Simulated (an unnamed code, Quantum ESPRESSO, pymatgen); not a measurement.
# Na2CO3 (Natrite): relaxed cells against the measured structure, part 2 of 2

A determination of Na2CO3 (Natrite) (doi:10.1107/S0108768103009017, 2003; from the Crystallography Open Database) has the symmetry C2/m by its coordinates and, in the standard setting, a = 8.9200 Å, b = 5.2450 Å, c = 6.0500 Å, β = 101.35°, at 295 K. Of 1 other database entry left by a screen for date, conditions and known doubts (one for each paper, copies merged, outliers from papers on other subjects dropped), 1 agrees within 0.3 % on the edges; its volume differs by -0.4 %. The calculations give a static lattice, without the thermal and zero-point expansion that the measured cell holds, so a cell somewhat smaller than measured can be the better one. How near does each level of theory come, and at what cost?

Plane-wave DFT relaxations.

So far, conv a (Å): step 2 (PBEsol, the base run) 8.84; step 3 (LDA) 8.66.

### Step 4. PBEsol (QE, GBRV)

Level of this step: DFT, PBEsol, plane waves, GBRV 1.5 ultrasoft potentials, scalar-relativistic, no spin, cell and ions relaxed at zero pressure, no thermal or zero-point expansion (Quantum ESPRESSO).

Another program, Quantum ESPRESSO, with other potentials tests how much of the PBEsol result belongs to the implementation.

The input, pw.in:

```
&control
  calculation = 'vc-relax'
  pseudo_dir = './'
  outdir = './tmp'
  disk_io = 'none'
  tstress = .true.
  tprnfor = .true.
  forc_conv_thr = 3.89e-04
  etot_conv_thr = 1.0e-4
  nstep = 60
/
&system
  ibrav = 0
  nat = 12
  ntyp = 3
  ecutwfc = 40
  ecutrho = 240
  occupations = 'smearing'
  smearing = 'fd'
  degauss = 0.00367
/
&electrons
  conv_thr = 6.0e-08
  mixing_beta = 0.4
  electron_maxstep = 120
/
&ions
/
&cell
  press_conv_thr = 0.15
/
ATOMIC_SPECIES
  Na 22.990 na_pbesol_v1.5.uspp.F.UPF
  C 12.011 c_pbesol_v1.2.uspp.F.UPF
  O 15.999 o_pbesol_v1.2.uspp.F.UPF
CELL_PARAMETERS angstrom
  4.46000000 -2.62250000 0.00000000
  4.46000000 2.62250000 0.00000000
  -1.19065099 0.00000000 5.93168190
ATOMIC_POSITIONS crystal
  Na 0.00000000 0.00000000 0.00000000
  Na 0.00000000 0.00000000 0.50000000
  Na 0.67055000 0.67055000 0.74801000
  Na 0.32945000 0.32945000 0.25199000
  C 0.66446000 0.66446000 0.24914000
  C 0.33554000 0.33554000 0.75086000
  O 0.80775000 0.39543000 0.28535000
  O 0.60457000 0.19225000 0.71465000
  O 0.19225000 0.60457000 0.71465000
  O 0.39543000 0.80775000 0.28535000
  O 0.78987000 0.78987000 0.17757000
  O 0.21013000 0.21013000 0.82243000
K_POINTS automatic
  6 6 5 0 0 0
```

The run is started by

```sh
$ OMP_NUM_THREADS=1 mpirun -n 4 pw.x -nk 4 -in pw.in > pw.x.log
```

Numbers of over 12 decimals in the logs are rounded to 6 here.

Output:

```text
Program PWSCF v.7.5 starts

     This program is part of the open-source Quantum ESPRESSO suite
     for quantum simulation of materials; please cite
         "P. Giannozzi et al., J. Phys.:Condens. Matter 21 395502 (2009);
         "P. Giannozzi et al., J. Phys.:Condens. Matter 29 465901 (2017);
         "P. Giannozzi et al., J. Chem. Phys. 152 154105 (2020);
          URL
     in publications or presentations arising from this work. More details at

[...]
-0.00000000   0.00000069   0.00000000           -0.00        0.10        0.00
  -0.00000135   0.00000000  -0.00000010           -0.20        0.00       -0.01

     Message from routine punch:
     Nothing written, as per user request (disk_io='none')

     [... timings left out ...]
=------------------------------------------------------------------------------=
   JOB DONE.
=------------------------------------------------------------------------------=
[key lines of the parts left out:]
!    total energy              =    -597.65198579 Ry
the Fermi energy is     5.0601 ev
convergence has been achieved in  12 iterations
```

Conventional cell: a = 8.8638 Å (-0.63 %), b = 5.2920 Å (+0.90 %), c = 6.0431 Å (-0.11 %), β = 102.75° (+1.40°); volume 11.520 Å³ an atom.

PBEsol (QE, GBRV): volume error -0.4 %, against -1.1 % for PBEsol; the edges move by 0.32 % at most; the session doesn't test why, and the cutoff of that run wasn't checked.

### Step 5. PBEsol-D4

Semilocal functionals miss long-range dispersion, so an attractive term is added, which should shrink the cell. D4 scales its coefficients with the atomic charges, which D3 doesn't.

The input, input.yaml:

```yaml
crystal:
  lattice:
    - [4.46, -2.6225, 0.0]
    - [4.46, 2.6225, 0.0]
    - [-1.1906509943, 0.0, 5.931681904]
  atoms:
    - { symbol: Na, position: [0.0, 0.0, 0.0] }
    - { symbol: Na, position: [0.0, 0.0, 0.5] }
    - { symbol: Na, position: [0.67055, 0.67055, 0.74801] }
    - { symbol: Na, position: [0.32945, 0.32945, 0.25199] }
    - { symbol: C, position: [0.66446, 0.66446, 0.24914] }
    - { symbol: C, position: [0.33554, 0.33554, 0.75086] }
    - { symbol: O, position: [0.80775, 0.39543, 0.28535] }
    - { symbol: O, position: [0.60457, 0.19225, 0.71465] }
    - { symbol: O, position: [0.19225, 0.60457, 0.71465] }
    - { symbol: O, position: [0.39543, 0.80775, 0.28535] }
    - { symbol: O, position: [0.78987, 0.78987, 0.17757] }
    - { symbol: O, position: [0.21013, 0.21013, 0.82243] }
kpoints:
  mp_grid: { grid: [6, 6, 5] }
scf:
  occupations: { method: fermi_dirac, width: 0.05 }
hamiltonian:
  xc: pbesol
  pseudopotentials: { kind: paw, paw: { folder: soft_1 }, xc_functional: pbe }
  dispersion: d4
relax:
  f_tol: 0.01
  max_steps: 60
  cell: { stress_tol: 0.02 }
output:
  forces: true
  stress: true
```

The run is started by

```sh
$ dft run input.yaml --threads 4 --pin off --max-ram 8192MiB --backend cpu --events-out ev --progress --plain --runs-dir out
```

Output:

```text
[...]
Crystal: 12 atoms, lattice volume = 138.758 Å³
Basis set: ecut = 420 eV, 2721 PW (Γ), exchange–correlation on 72×72×90 points (8 copies of the dense FFT grid, shifted against one another)
Bands: 52, of which v1, the nominal top of the filled ones, is band 40 counted from 1 (39 counted from 0)
Symmetry: 4 space group operations
[...]
k-points: 55 of 180
[...]
- { symbol: C, position: [0.663902, 0.663902, 0.249495] }
    - { symbol: C, position: [0.336098, 0.336098, 0.750505] }
    - { symbol: O, position: [0.813193, 0.389798, 0.291000] }
    - { symbol: O, position: [0.610202, 0.186807, 0.709000] }
    - { symbol: O, position: [0.186807, 0.610202, 0.709000] }
    - { symbol: O, position: [0.389798, 0.813193, 0.291000] }
    - { symbol: O, position: [0.787952, 0.787952, 0.168808] }
    - { symbol: O, position: [0.212048, 0.212048, 0.831192] }
[key lines of the parts left out:]
SCF converged after 6 iterations
Free energy (F): -9768.536264 eV
Fermi energy:    6.076133 eV
P = ⅓ Tr σ = -0.0048 GPa (-0.048 kbar)
```

It took 58 s on 4 threads; peak memory 0.65 GiB.

Conventional cell: a = 8.8062 Å (-1.28 %), b = 5.2694 Å (+0.47 %), c = 5.9770 Å (-1.21 %), β = 103.08° (+1.73°); volume 11.257 Å³ an atom.

PBEsol-D4: volume error -2.7 %, against -1.1 % for PBEsol; the edges move by 0.78 % at most.

### Step 6. All runs together

```
              run  Δa (%)  Δb (%)  Δc (%)  ΔV (%)  largest atom shift from the start (Å)  wall time
           PBEsol   -0.84   +0.69   -0.43    -1.1                                  0.041       58 s
              LDA   -2.95   -0.82   -3.81    -8.3                                  0.073       62 s
PBEsol (QE, GBRV)   -0.63   +0.90   -0.11    -0.4                                  0.042          -
        PBEsol-D4   -1.28   +0.47   -1.21    -2.7                                  0.051       58 s
```

Shifts are changes of fractional coordinates times the final cell. The unnamed code times are on 4 threads of Arm Neoverse V1, shared host.

### Step 7. Results

```
measured volume                            : 11.563 Å³ an atom
range over the levels shown, base settings : -8.3 to -1.1 %
a, PBEsol                                  : 8.8447 Å (measured 8.9200 Å)
b, PBEsol                                  : 5.2811 Å (measured 5.2450 Å)
c, PBEsol                                  : 6.0240 Å (measured 6.0500 Å)
```

What this shows: Among the levels shown here at base settings, second runs of a level in another program or with other potentials apart, nearest the measured volume is PBEsol (-1.1 %) and furthest LDA (-8.3 %). Thermal and zero-point motion add to the measured volume, from a few tenths of a percent in stiff or open networks to a few percent in soft salts, soft metals and crystals of the lightest elements, and a static lattice lacks it, so the fair target lies somewhat below the measured value, by an amount that wasn't calculated. The other entries differ from the reference by up to 0.4 % in volume. The order among levels that lie close together is therefore not settled, and convergence was looked at for the base level at most. PBEsol adds 7.2 points of volume to LDA, and both lie below the measurement. Dispersion changes the volume by -1.6 points in PBEsol-D4. PBEsol (QE, GBRV) lands +0.7 points from the PBEsol run in the unnamed code (single edges by up to 0.3 %); the session doesn't test why, and the cutoff of that run wasn't checked. The error isn't isotropic: the best volume hides -0.8 % on a and +0.7 % on b. No denser mesh or higher cutoff was run at the base level, so convergence in that isn't shown. All levels shown miss the measured volume to the same side. That can come from the entry (sample, temperature, coordinates) or from the electronic state as well as from the functionals, and the runs don't tell which. Among the unnamed-code levels shown, wall times run from 58 s (PBEsol) to 62 s (LDA); they depend on the number of relaxation steps and on a shared host as well as on the functional. The series held 2 more runs that this account leaves out, of which 1 didn't finish. A further level at base settings is among them, so «nearest», «furthest» and the ranges hold for the levels shown alone.

[Logs are printed without paths, hosts, clocks, repeated set-up lines and the standing remarks that a program may print on its own settings, such as how far it seeks lower states.]

[Hosts, paths, dates, database ids (printed as entryN), source tags and the programs' standing remarks are cut or masked in the printed files.]

[Quantum ESPRESSO's closing line is left out.]
